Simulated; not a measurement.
## Charge state +1 of Cr_Al in AlN (P6_3mc)

Aim: the structure, spin and electronic states of Cr_Al in AlN (P6_3mc) with charge +1. The model is a cell of 72 host atoms with 1 Al taken out and 1 Cr put in.

Program: an electronic-structure code. Level of theory: plane-wave PAW DFT, r2SCAN; relaxation and single points of a defect supercell at fixed charge in a uniform background. Results are calculated unless marked as measured.

### Step 1. The structure

The cell holds 72 atoms: 35 Al, 36 N and 1 Cr. Cell: a = 9.320 Å, b = 9.320 Å, c = 9.956 Å, α = 90.0°, β = 90.0°, γ = 120.0°. It derives from AlN (space group P6_3mc). Nearest the centre at fractional (0.444, 0.556, 0.500): Cr34 at 0.00 Å, N11 at 1.89 Å, N43 at 1.89 Å, N35 at 1.89 Å, N40 at 1.90 Å, Al9 at 3.07 Å, Al13 at 3.07 Å, Al41 at 3.07 Å. The cell carries charge +1.

Structure file:

```xyz
72
Lattice="9.3196 0.0000 0.0000 -4.6598 8.0710 0.0000 0.0000 0.0000 9.9565" Properties=species:S:1:pos:R:3 pbc="T T T"
Al    1.5533    0.8968    2.4852
Al    0.0000    1.7936    4.9743
N     1.5533    0.8968    4.3848
N     0.0000    1.7936    1.8957
Al    1.5533    0.8968    7.4634
Al    0.0000    1.7936    9.9525
N     1.5533    0.8968    9.3631
N     0.0000    1.7936    6.8739
Al    0.0000    3.5871    2.4852
Al   -1.5533    4.4839    4.9743
N     0.0000    3.5871    4.3848
N    -1.5533    4.4839    1.8957
Al    0.0000    3.5871    7.4634
Al   -1.5533    4.4839    9.9525
N     0.0000    3.5871    9.3631
N    -1.5533    4.4839    6.8739
Al   -1.5533    6.2774    2.4852
Al   -3.1065    7.1742    4.9743
N    -1.5533    6.2774    4.3848
N    -3.1065    7.1742    1.8957
Al   -1.5533    6.2774    7.4634
Al   -3.1065    7.1742    9.9525
N    -1.5533    6.2774    9.3631
N    -3.1065    7.1742    6.8739
Al    4.6598    0.8968    2.4852
Al    3.1065    1.7936    4.9743
N     4.6598    0.8968    4.3848
N     3.1065    1.7936    1.8957
Al    4.6598    0.8968    7.4634
Al    3.1065    1.7936    9.9525
N     4.6598    0.8968    9.3631
N     3.1065    1.7936    6.8739
Al    3.1065    3.5871    2.4852
Cr    1.5533    4.4839    4.9743
N     3.1065    3.5871    4.3848
N     1.5533    4.4839    1.8957
Al    3.1065    3.5871    7.4634
Al    1.5533    4.4839    9.9525
N     3.1065    3.5871    9.3631
N     1.5533    4.4839    6.8739
Al    1.5533    6.2774    2.4852
Al    0.0000    7.1742    4.9743
N     1.5533    6.2774    4.3848
N     0.0000    7.1742    1.8957
Al    1.5533    6.2774    7.4634
Al    0.0000    7.1742    9.9525
N     1.5533    6.2774    9.3631
N     0.0000    7.1742    6.8739
Al    7.7663    0.8968    2.4852
Al    6.2130    1.7936    4.9743
N     7.7663    0.8968    4.3848
N     6.2130    1.7936    1.8957
Al    7.7663    0.8968    7.4634
Al    6.2130    1.7936    9.9525
N     7.7663    0.8968    9.3631
N     6.2130    1.7936    6.8739
Al    6.2130    3.5871    2.4852
Al    4.6598    4.4839    4.9743
N     6.2130    3.5871    4.3848
N     4.6598    4.4839    1.8957
Al    6.2130    3.5871    7.4634
Al    4.6598    4.4839    9.9525
N     6.2130    3.5871    9.3631
N     4.6598    4.4839    6.8739
Al    4.6598    6.2774    2.4852
Al    3.1065    7.1742    4.9743
N     4.6598    6.2774    4.3848
N     3.1065    7.1742    1.8957
Al    4.6598    6.2774    7.4634
Al    3.1065    7.1742    9.9525
N     4.6598    6.2774    9.3631
N     3.1065    7.1742    6.8739
```

Known beforehand: the electronic dielectric constant, (4.49, 4.49, 4.72), and the static one, (8.15, 8.15, 9.65), computed on the host (DFPT, PBEsol, on the r2SCAN cell), and a cell off the functional's own equilibrium shifts the ionic part.

The cell's shortest repeat is 9.3 Å.

### Step 2. Relaxation, r2SCAN

Random displacements of about 0.05 Å break the site symmetry at the start, so that the relaxation can reach a distorted minimum if there is one. Forces are taken at one point at (¼, ¼, ¼). The cell holds 1 electron fewer than the neutral one, with a uniform background that keeps it neutral on the whole.

A first try with fixed occupations did not converge (80 cycles in all, 74 s). This run has a Fermi–Dirac width of 0.01 eV.

Contents of qp1.relax_smeared/input.yaml:

```yaml
crystal:
  lattice:
    - [9.31956554, 9.0e-08, 0.0]
    - [-4.65978284, 8.07098046, 0.0]
    - [0.0, 0.0, 9.95647772]
  atoms:
    - { symbol: Al, position: [0.22222222, 0.11111111, 0.24960167] }
    - { symbol: Al, position: [0.11111111, 0.22222222, 0.49960167] }
    - { symbol: "N", position: [0.22222222, 0.11111111, 0.44039833] }
    - { symbol: "N", position: [0.11111111, 0.22222222, 0.19039833] }
    - { symbol: Al, position: [0.22222222, 0.11111111, 0.74960167] }
    - { symbol: Al, position: [0.11111111, 0.22222222, 0.99960167] }
    - { symbol: "N", position: [0.22222222, 0.11111111, 0.94039833] }
    - { symbol: "N", position: [0.11111111, 0.22222222, 0.69039833] }
    - { symbol: Al, position: [0.22222222, 0.44444444, 0.24960167] }
    - { symbol: Al, position: [0.11111111, 0.55555556, 0.49960167] }
    - { symbol: "N", position: [0.22222222, 0.44444444, 0.44039833] }
    - { symbol: "N", position: [0.11111111, 0.55555556, 0.19039833] }
    - { symbol: Al, position: [0.22222222, 0.44444444, 0.74960167] }
    - { symbol: Al, position: [0.11111111, 0.55555556, 0.99960167] }
    - { symbol: "N", position: [0.22222222, 0.44444444, 0.94039833] }
    - { symbol: "N", position: [0.11111111, 0.55555556, 0.69039833] }
    - { symbol: Al, position: [0.22222222, 0.77777778, 0.24960167] }
    - { symbol: Al, position: [0.11111111, 0.88888889, 0.49960167] }
    - { symbol: "N", position: [0.22222222, 0.77777778, 0.44039833] }
    - { symbol: "N", position: [0.11111111, 0.88888889, 0.19039833] }
    - { symbol: Al, position: [0.22222222, 0.77777778, 0.74960167] }
    - { symbol: Al, position: [0.11111111, 0.88888889, 0.99960167] }
    - { symbol: "N", position: [0.22222222, 0.77777778, 0.94039833] }
    - { symbol: "N", position: [0.11111111, 0.88888889, 0.69039833] }
    - { symbol: Al, position: [0.55555556, 0.11111111, 0.24960167] }
    - { symbol: Al, position: [0.44444444, 0.22222222, 0.49960167] }
    - { symbol: "N", position: [0.55555556, 0.11111111, 0.44039833] }
    - { symbol: "N", position: [0.44444444, 0.22222222, 0.19039833] }
    - { symbol: Al, position: [0.55555556, 0.11111111, 0.74960167] }
    - { symbol: Al, position: [0.44444444, 0.22222222, 0.99960167] }
    - { symbol: "N", position: [0.55555556, 0.11111111, 0.94039833] }
    - { symbol: "N", position: [0.44444444, 0.22222222, 0.69039833] }
    - { symbol: Al, position: [0.55555556, 0.44444444, 0.24960167] }
    - { symbol: Cr, position: [0.44444444, 0.55555556, 0.49960167] }
    - { symbol: "N", position: [0.55555556, 0.44444444, 0.44039833] }
    - { symbol: "N", position: [0.44444444, 0.55555556, 0.19039833] }
    - { symbol: Al, position: [0.55555556, 0.44444444, 0.74960167] }
    - { symbol: Al, position: [0.44444444, 0.55555556, 0.99960167] }
    - { symbol: "N", position: [0.55555556, 0.44444444, 0.94039833] }
    - { symbol: "N", position: [0.44444444, 0.55555556, 0.69039833] }
    - { symbol: Al, position: [0.55555556, 0.77777778, 0.24960167] }
    - { symbol: Al, position: [0.44444444, 0.88888889, 0.49960167] }
    - { symbol: "N", position: [0.55555556, 0.77777778, 0.44039833] }
    - { symbol: "N", position: [0.44444444, 0.88888889, 0.19039833] }
    - { symbol: Al, position: [0.55555556, 0.77777778, 0.74960167] }
    - { symbol: Al, position: [0.44444444, 0.88888889, 0.99960167] }
    - { symbol: "N", position: [0.55555556, 0.77777778, 0.94039833] }
    - { symbol: "N", position: [0.44444444, 0.88888889, 0.69039833] }
    - { symbol: Al, position: [0.88888889, 0.11111111, 0.24960167] }
    - { symbol: Al, position: [0.77777778, 0.22222222, 0.49960167] }
    - { symbol: "N", position: [0.88888889, 0.11111111, 0.44039833] }
    - { symbol: "N", position: [0.77777778, 0.22222222, 0.19039833] }
    - { symbol: Al, position: [0.88888889, 0.11111111, 0.74960167] }
    - { symbol: Al, position: [0.77777778, 0.22222222, 0.99960167] }
    - { symbol: "N", position: [0.88888889, 0.11111111, 0.94039833] }
    - { symbol: "N", position: [0.77777778, 0.22222222, 0.69039833] }
    - { symbol: Al, position: [0.88888889, 0.44444444, 0.24960167] }
    - { symbol: Al, position: [0.77777778, 0.55555556, 0.49960167] }
    - { symbol: "N", position: [0.88888889, 0.44444444, 0.44039833] }
    - { symbol: "N", position: [0.77777778, 0.55555556, 0.19039833] }
    - { symbol: Al, position: [0.88888889, 0.44444444, 0.74960167] }
    - { symbol: Al, position: [0.77777778, 0.55555556, 0.99960167] }
    - { symbol: "N", position: [0.88888889, 0.44444444, 0.94039833] }
    - { symbol: "N", position: [0.77777778, 0.55555556, 0.69039833] }
    - { symbol: Al, position: [0.88888889, 0.77777778, 0.24960167] }
    - { symbol: Al, position: [0.77777778, 0.88888889, 0.49960167] }
    - { symbol: "N", position: [0.88888889, 0.77777778, 0.44039833] }
    - { symbol: "N", position: [0.77777778, 0.88888889, 0.19039833] }
    - { symbol: Al, position: [0.88888889, 0.77777778, 0.74960167] }
    - { symbol: Al, position: [0.77777778, 0.88888889, 0.99960167] }
    - { symbol: "N", position: [0.88888889, 0.77777778, 0.94039833] }
    - { symbol: "N", position: [0.77777778, 0.88888889, 0.69039833] }
  host:
    repeats: [3, 3, 2]
    atoms:
      - { symbol: Al, position: [0.66666667, 0.33333333, 0.49920333] }
      - { symbol: Al, position: [0.33333333, 0.66666667, 0.99920333] }
      - { symbol: "N", position: [0.66666667, 0.33333333, 0.88079667] }
      - { symbol: "N", position: [0.33333333, 0.66666667, 0.38079667] }
total_charge: 1
basis:
  ecutwfc: 500
  xc_grid: 2
hamiltonian:
  xc: r2scan
  pseudopotentials: { kind: paw, paw: { folder: soft_1 } }
kpoints:
  mp_grid: { grid: [1, 1, 1], shift: [0.25, 0.25, 0.25] }
scf:
  occupations: { method: fermi_dirac, width: 0.01 }
  max_iter: 80
output:
  forces: true
  charged_corrections:
    epsilon: [4.49, 4.49, 4.72]
    static_epsilon: [8.15, 8.15, 9.65]
    defect_position: [0.444444, 0.555556, 0.499602]
relax:
  f_tol: 0.02
  max_steps: 80
  random_displacement: { amplitude: 0.05, seed: 3734 }
checkpoint:
  write: "../qp1.relax_smeared.run"
  compress: false
  write_wavefunctions: true
  write_every: 100000
```

On the command line:

```
$ dft run input.yaml --threads 4 --pin off --max-ram 15073MiB --backend cpu --events-out ev --progress --plain --runs-dir out
```

Numbers of over 12 decimals in the logs are rounded to 6 here.

Log:

```text
[... repeated set-up lines and file paths are left out, and long positions are rounded to six places ...]
Engine: dft, aarch64-unknown-linux-gnu
Pseudopotentials: kind: paw
Pseudopotential: Al, paw, valence charge 3, recommended cutoff 500 eV (meta_gga), soft_1/Al.paw
Pseudopotential: N, paw, valence charge 5, recommended cutoff 500 eV (meta_gga), soft_1/N.paw
Pseudopotential: Cr, paw, valence charge 14, recommended cutoff 500 eV (meta_gga), soft_1/Cr.paw
Functional definition: r2SCAN
  parameter k0 = 0.174
  parameter k1 = 0.065
  parameter a1 = 4.9479
  exchange = r2scan_x(k0 = k0, k1 = k1, a1 = a1)
  correlation = r2scan_c
Crystal: 72 atoms, lattice volume = 748.907 Å³
Basis set: ecut = 500 eV, 18913 PW (Γ), exchange–correlation on 144×144×150 points (8 copies of the dense FFT grid, shifted against one another)
Bands: 221, of which v1, the nominal top of the filled ones, is band 149 counted from 1 (148 counted from 0)
Symmetry: 1 space group operations
k-points: 1
Non-local potential: Al, projectors of the file, l = 0: 2, l = 1: 2, l = 2: 1
Non-local potential: N, projectors of the file, l = 0: 2, l = 1: 2, l = 2: 1
Non-local potential: Cr, projectors of the file, l = 0: 3, l = 1: 2, l = 2: 3, l = 3: 1
PAW form: soft (Blöchl's): semilocal exchange-correlation on the pseudo side does not see the compensation charge
PAW frozen core: Al, regenerated for the run's functional (the file was generated under x = pbe(κ = 0.804, μ = 0.219515), c = pbe(β = 0.066725))
PAW frozen core: N, regenerated for the run's functional (the file was generated under x = pbe(κ = 0.804, μ = 0.219515), c = pbe(β = 0.066725))
PAW frozen core: Cr, regenerated for the run's functional (the file was generated under x = pbe(κ = 0.804, μ = 0.219515), c = pbe(β = 0.066725))
PAW one-centre angular grid: Al, 302 points (default); XC on 160 Gauss nodes
PAW one-centre angular grid: N, 302 points (default); XC on 160 Gauss nodes
PAW one-centre angular grid: Cr, 590 points (default); XC on 160 Gauss nodes
Initial density: superposition of atomic densities (chi_scale 0.1, normalization cell, long waves kept (reshape's long-wave potential 0.29 eV rms))
Initial wavefunctions: pseudopotential atomic-orbital guess
Functional: x = r2scan, c = r2scan; τ floored in thin density (d = 2e-4 eV/Å³)
SCF iter   1: F=—  HF=-36308.902730 eV  |F-HF|=—  |Δ(HF+E_count)|=         —  Δρ=1.37e-1  dr2=1.71e2  dr2_τ=1.96e1  ethr=3.10e-3  ⟨swp⟩=6.0  Hψ=847  notcnv=0  defer=56
preconditioner: auto → Kerker (q_TF=auto, 2.340 Å⁻¹)  [metal: Δε(μ)=0.017 eV  Ē_g=14.773 eV  σ=0.010 eV  W_gap=0.40  n_scr=162 (ndim 8)  ℏωp=23.1 eV  f_vac=0.000  D(μ)=83.83/eV (n_scr^D=1154)]
SCF iter   2: F=—  HF=-36269.682665 eV  |F-HF|=—  |Δ(HF+E_count)|=    3.92e1  Δρ=6.11e-2  dr2=2.92e1  dr2_τ=3.10e0  ethr=3.10e-3  ⟨swp⟩=3.0  Hψ=413  notcnv=0  defer=65
SCF iter   3: F=—  HF=-36275.663687 eV  |F-HF|=—  |Δ(HF+E_count)|=    5.98e0  Δρ=6.41e-2  dr2=3.06e1  dr2_τ=1.15e0  ethr=3.10e-3  ⟨swp⟩=4.0  Hψ=424  notcnv=0  defer=64
SCF iter   4: F=—  HF=-36271.041505 eV  |F-HF|=—  |Δ(HF+E_count)|=    4.62e0  Δρ=2.92e-2  dr2=2.96e0  dr2_τ=1.95e-1  ethr=3.10e-3  ⟨swp⟩=4.0  Hψ=417  notcnv=0  defer=65
SCF iter   5: F=—  HF=-36271.781666 eV  |F-HF|=—  |Δ(HF+E_count)|=   7.40e-1  Δρ=3.18e-2  dr2=3.07e0  dr2_τ=2.83e-1  ethr=9.94e-4  ⟨swp⟩=3.0  Hψ=412  notcnv=0  defer=65
SCF iter   6: F=—  HF=-36271.439348 eV  |F-HF|=—  |Δ(HF+E_count)|=   3.42e-1  Δρ=2.50e-2  dr2=1.81e0  dr2_τ=1.14e-1  ethr=9.94e-4  ⟨swp⟩=2.0  Hψ=409  notcnv=0  defer=65
SCF iter   7: F=—  HF=-36271.387075 eV  |F-HF|=—  |Δ(HF+E_count)|=   5.23e-2  Δρ=2.33e-2  dr2=1.50e0  dr2_τ=9.98e-2  ethr=6.08e-4  ⟨swp⟩=3.0  Hψ=412  notcnv=0  defer=65
SCF iter   8: F=—  HF=-36271.214682 eV  |F-HF|=—  |Δ(HF+E_count)|=   1.72e-1  Δρ=1.93e-2  dr2=8.94e-1  dr2_τ=5.60e-2  ethr=5.02e-4  ⟨swp⟩=2.0  Hψ=259  notcnv=0  defer=65
SCF iter   9: F=—  HF=-36271.120531 eV  |F-HF|=—  |Δ(HF+E_count)|=   9.42e-2  Δρ=1.04e-2  dr2=2.56e-1  dr2_τ=2.99e-2  ethr=3.00e-4  ⟨swp⟩=2.0  Hψ=161  notcnv=0  defer=65
SCF iter  10: F=—  HF=-36271.146224 eV  |F-HF|=—  |Δ(HF+E_count)|=   2.57e-2  Δρ=1.74e-2  dr2=7.13e-1  dr2_τ=4.40e-2  ethr=8.60e-5  ⟨swp⟩=2.0  Hψ=159  notcnv=0  defer=65  recentre
SCF iter  11: F=—  HF=-36271.121042 eV  |F-HF|=—  |Δ(HF+E_count)|=   2.52e-2  Δρ=8.78e-3  dr2=1.80e-1  dr2_τ=1.88e-2  ethr=8.60e-5  ⟨swp⟩=2.0  Hψ=161  notcnv=0  defer=65
SCF iter  12: F=—  HF=-36271.116711 eV  |F-HF|=—  |Δ(HF+E_count)|=   4.33e-3  Δρ=6.65e-3  dr2=1.02e-1  dr2_τ=6.79e-3  ethr=6.05e-5  ⟨swp⟩=2.0  Hψ=159  notcnv=0  defer=65
SCF iter  13: F=—  HF=-36271.116769 eV  |F-HF|=—  |Δ(HF+E_count)|=   5.81e-5  Δρ=4.26e-3  dr2=4.26e-2  dr2_τ=5.34e-3  ethr=3.43e-5  ⟨swp⟩=2.0  Hψ=158  notcnv=0  defer=65
SCF iter  14: F=—  HF=-36271.120719 eV  |F-HF|=—  |Δ(HF+E_count)|=   3.95e-3  Δρ=8.62e-3  dr2=1.74e-1  dr2_τ=1.05e-2  ethr=1.43e-5  ⟨swp⟩=2.0  Hψ=159  notcnv=0  defer=65  recentre
SCF iter  15: F=—  HF=-36271.117670 eV  |F-HF|=—  |Δ(HF+E_count)|=   3.05e-3  Δρ=4.88e-3  dr2=5.54e-2  dr2_τ=3.40e-3  ethr=1.43e-5  ⟨swp⟩=1.0  Hψ=156  notcnv=0  defer=65
SCF iter  16: F=—  HF=-36271.116386 eV  |F-HF|=—  |Δ(HF+E_count)|=   1.28e-3  Δρ=1.15e-3  dr2=3.06e-3  dr2_τ=1.97e-4  ethr=1.43e-5  ⟨swp⟩=2.0  Hψ=157  notcnv=0  defer=65
[...]
relax step   2: F+E_penalty+E_count = -36272.61278264 eV  Δ(F+E_penalty+E_count) = -1.497e0 eV  max|allowed force component| = 8.656e-1 eV/Å  Δτ_max = 0.0618 Å  (19 SCF iters, dr2 threshold 1.00e-4 eV, accepted)
relax step   3: F+E_penalty+E_count = -36273.25120417 eV  Δ(F+E_penalty+E_count) = -6.384e-1 eV  max|allowed force component| = 7.023e-2 eV/Å  Δτ_max = 0.0516 Å  (26 SCF iters, dr2 threshold 4.68e-5 eV, accepted)
relax step   4: F+E_penalty+E_count = -36273.25326809 eV  Δ(F+E_penalty+E_count) = -2.064e-3 eV  max|allowed force component| = 2.324e-2 eV/Å  Δτ_max = 0.0054 Å  (21 SCF iters, accepted)
[...]
relax step   5: F+E_penalty+E_count = -36273.25341777 eV  Δ(F+E_penalty+E_count) = -1.497e-4 eV  max|allowed force component| = 1.149e-2 eV/Å  Δτ_max = 0.0014 Å  (11 SCF iters, accepted)
NSCF: frozen V_eff on 1 k-points
the band table was solved once a step of the walk had ended and its energy, with any forces and stress, was formed, with the checks that follow a solve (1122 applications of the Hamiltonian). They found nothing against the state; [...]
iter 1 solved again at ethr=2.19e-11 eV; its pass at ethr=3.10e-3 eV (dr2=6.51e-8 eV) is discarded
SCF iter   1: F=—  HF=-36273.253418 eV  |F-HF|=—  |Δ(HF+E_count)|=         —  Δρ=4.28e-6  dr2=6.66e-8  dr2_τ=4.35e-9  ethr=2.19e-11  ⟨swp⟩=1.0  Hψ=617  notcnv=0
SCF iter   2: F=—  HF=-36273.253418 eV  |F-HF|=—  |Δ(HF+E_count)|=   6.39e-8  Δρ=3.27e-5  dr2=2.53e-6  dr2_τ=2.12e-7  ethr=2.19e-11  ⟨swp⟩=3.0  Hψ=525  notcnv=0  recentre
SCF iter   3: F=-36273.253418 eV  HF=-36273.253418 eV  |F-HF|=2.03e-8  |Δ(HF+E_count)|=   6.51e-8  Δρ=1.67e-6  dr2=2.61e-8  dr2_τ=5.31e-10  ethr=2.19e-11  ⟨swp⟩=1.0  Hψ=534  notcnv=0
SCF 6 converged in 3 iterations: F = -36273.253418 eV  dr2 = 2.61e-8
NSCF: frozen V_eff on 1 k-points
the band table was solved once a step of the walk had ended and its energy, with any forces and stress, was formed, with the checks that follow a solve (777 applications of the Hamiltonian). They found nothing against the state; [...]
SCF converged after 3 iterations
Free energy (F): -36273.253418 eV
Harris-Foulkes:  -36273.253418 eV  (|F-HF|=2.03e-8)
Internal energy: -36273.226341 eV  (E = F + TS)
E sigma→0 (E₀):  -36273.239879 eV
Entropy (-TS):   -0.027077 eV (-0.376 meV/atom)
Fermi energy:    9.136353 eV
--- Per-component energies (eV) ---
  E_band       = 109.468448
  E_kinetic    = 5935.625406
  E_local      = -10205.389525  (includes V_loc(G=0)·N_el)
  E_nonlocal   = 1602.523096
  E_hartree    = 4029.902730
  E_xc         = -3530.529308
  E_vxc        = -4358.460067  (∫ρ·V_xc dr)
  E_paw        = -22529.684954  (= ΣΔE_a)
  E_vpaw       = -1159.912436  (= ΣTr[D̂ρ^β])
  E_aug_tail   = 0.000780  (compensation charges beyond the density's cutoff)
  E_vtau       = 235.275796  (kinetic-family band-sum trace: ∫τ·v_τ [+ j·A + Jᵃ·Aᵃ] dr)
  E_ewald      = -11572.234122
  E_core_change = -3.440443  (= ΣΔE_core)
  E_smearing   = -0.027077  (= −TS)
  E_closure    = 0.000000  (closes the sum)
  E_deformation_potential = 17.347536  (in the stress; not in F)
  Σ components = -36273.253418   (vs F -36273.253418, Δ=0.00e0)
--- Forces (eV/Å), atoms counted from 1 ---
  atom   1  Al     0.00072484     0.00101690    -0.00036553
  atom   2  Al    -0.00119623    -0.00041992    -0.00029930
  [... 6 atoms left out ...]
  atom   9  Al     0.00101298    -0.00061788    -0.00160496
  [... 1 atom left out ...]
  atom  11  N     -0.00133924     0.00092306    -0.00051916
  [... 1 atom left out ...]
  atom  13  Al     0.00143496     0.00262197    -0.00161371
  [... 20 atoms left out ...]
  atom  34  Cr     0.00685142    -0.00641903    -0.01206901
  atom  35  N     -0.00550202     0.00329771     0.00245329
  [... 1 atom left out ...]
  atom  37  Al    -0.00330669     0.00312637    -0.00198046
  [... 2 atoms left out ...]
  atom  40  N     -0.00047981     0.00021276     0.00790584
  atom  41  Al     0.00103586     0.00086960    -0.00163420
  [... 1 atom left out ...]
  atom  43  N     -0.00088187     0.00176152    -0.00200290
  [... 1 atom left out ...]
  atom  45  Al    -0.00027841    -0.00189922    -0.00119131
  [... 27 atoms left out ...]
  max |Σ_I F_I| component: 4.22e-2 eV/Å
--- Charged-cell corrections in eV (Makov–Payne, q = +1.000 e, ε = [8.150, 8.150, 9.650]) ---
  F (periodic)     = -36273.253418  (uncorrected; the corrections below are reported, never added to it)
  E_corr1          = +0.262777  (monopole, q²α_M/2ε̄L, of the cell on which ε is isotropic)
  F Makov-Payne    = -36272.990640  (F + E_corr1; no measured alignment; for a localised charge, not one spread in a band: unchecked)
  no potential alignment in this run, which stands beside a crystal: run the host's input off dft write-host-input, and read the two finished runs by dft place-levels (neither reads a slab, a wire or a sheet, whose cell leaves a vacuum)
--- Band table (eV) ---
  k-point 0: bands = ["-66.3968", "-36.6452", "-36.5855", "-36.4813", [... 213 left out ...] "17.8497", "17.8730", "17.8898", "17.9297"]
--- Relaxed structure (5 steps of the walk, 5 accepted, 0 SCFs on fresh bases) ---
  F+E_penalty+E_count = -36273.25341777 eV   max|allowed force component| = 1.149e-2 eV/Å
  atoms:
    - { symbol: Al, position: [0.222538, 0.110640, 0.249338] }
    - { symbol: Al, position: [0.110047, 0.218830, 0.500672] }
    [... 6 atoms left out ...]
    - { symbol: Al, position: [0.222597, 0.444307, 0.246372] }
    [... 1 atom left out ...]
    - { symbol: N, position: [0.224812, 0.445917, 0.440821] }
    [... 1 atom left out ...]
    - { symbol: Al, position: [0.219779, 0.442688, 0.749650] }
    [... 20 atoms left out ...]
    - { symbol: Cr, position: [0.445272, 0.555094, 0.496856] }
    - { symbol: N, position: [0.555087, 0.445153, 0.441097] }
    [... 1 atom left out ...]
    - { symbol: Al, position: [0.557666, 0.442639, 0.749841] }
    [... 2 atoms left out ...]
    - { symbol: N, position: [0.445303, 0.555102, 0.685806] }
    - { symbol: Al, position: [0.556013, 0.777733, 0.246397] }
    [... 1 atom left out ...]
    - { symbol: N, position: [0.554433, 0.775577, 0.440884] }
    [... 1 atom left out ...]
    - { symbol: Al, position: [0.557665, 0.780574, 0.749665] }
    [... 27 atoms left out ...]
```

Elapsed: 2.6 min, on 4 threads of Arm Neoverse V1, shared host; peak memory 1.7 GiB; 10 min of CPU time.

(Continued in part 2 of 2.)

[Logs are printed without paths, hosts, clocks, repeated set-up lines and the standing remarks that a program may print on its own settings, such as how far it seeks lower states.]

[Hosts, paths, dates, database ids (printed as entryN), source tags and the programs' standing remarks are cut or masked in the printed files.]

[A defect's name tells the site on which it was built; relaxed atoms can leave that site.]

[For some hosts the program warned that the k-mesh of the response run may be too coarse for force constants and the static dielectric constant; such warnings are not shown here.]
